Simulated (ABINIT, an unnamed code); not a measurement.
SiC (P6_3mc), treated twice.

```
Si C
1.0
     3.07569    0.00000    0.00000
    -1.53785    2.66363    0.00000
     0.00000    0.00000   10.07065
Si C
4 4
Direct
  0.66667 0.33333 0.93784
  0.33333 0.66667 0.43784
  0.00000 0.00000 0.68789
  0.00000 0.00000 0.18789
  0.66667 0.33333 0.74980
  0.33333 0.66667 0.24980
  0.00000 0.00000 0.50046
  0.00000 0.00000 0.00046
```

The cell and positions are those that the Materials Project relaxed with its own functionals (PBE, PBE+U or r2SCAN), kept fixed.

The first (ABINIT, G0W0 on PBE, norm-conserving files, 6×6×2 mesh, 232 bands, screening to 176.9 eV, Godby-Needs plasmon pole) moved the gap on the mesh from 2.23 eV to 2.91 eV.

Q: What gap does the second give (ABINIT, G0W0 on PBE, norm-conserving files, 6×6×2 mesh, 232 bands, screening to 176.9 eV, Engel-Farid plasmon pole)?

2.99 eV, that is +0.08 eV from the first. These two treatments agree here; that need not hold for other pole counts or grids.

In the G0W0 run levels were corrected at 2 k points alone, so a gap called «on the mesh» is the least over those, and an edge elsewhere would be missed.

Measured cost of this study's runs, whether or not they are used above (ABINIT, PBE, SiC, 8 atoms, k-mesh 6×6×2, cutoff 37 Ha), all on 16 MPI ranks of Arm Neoverse N1, shared host:

| run | bands | screening cutoff | frequencies | runs | wall time |
| --- | --- | --- | --- | --- | --- |
| SCF | – | – | – | 1 | 14 s |
| states at fixed density | 599 | – | – | 1 | 15 min |
| screening | 232 | 6.5 Ha | plasmon pole | 1 | 10 min |
| G0W0 self-energy | 232 | 6.5 Ha | plasmon pole | 2 | 36 to 53 s each |

Each time is that of one step. Some steps read the files of earlier runs, which need not all be listed here.

[Paths, hosts, dates, memory and timing lines, banners, echoed tables and standing remarks are left out of the program output.]

[Logs are printed without paths, hosts, clocks, repeated set-up lines and the standing remarks that a program may print on its own settings, such as how far it seeks lower states.]

[Runs of the session that timed out or met a known fault of the program may be left out.]

[Hosts, paths, dates, database ids (printed as entryN), source tags and the programs' standing remarks are cut or masked in the printed files.]

[G0W0 gaps are taken among the corrected bands and points alone; a level outside them can change the order at an edge.]

[Where the unnamed code stands beside ABINIT at settings called matched, ABINIT's density can come from a denser mesh and the files from another edition; pairs whose starting gaps differed by over 0.03 eV were left out, so agreement reads better than it is.]
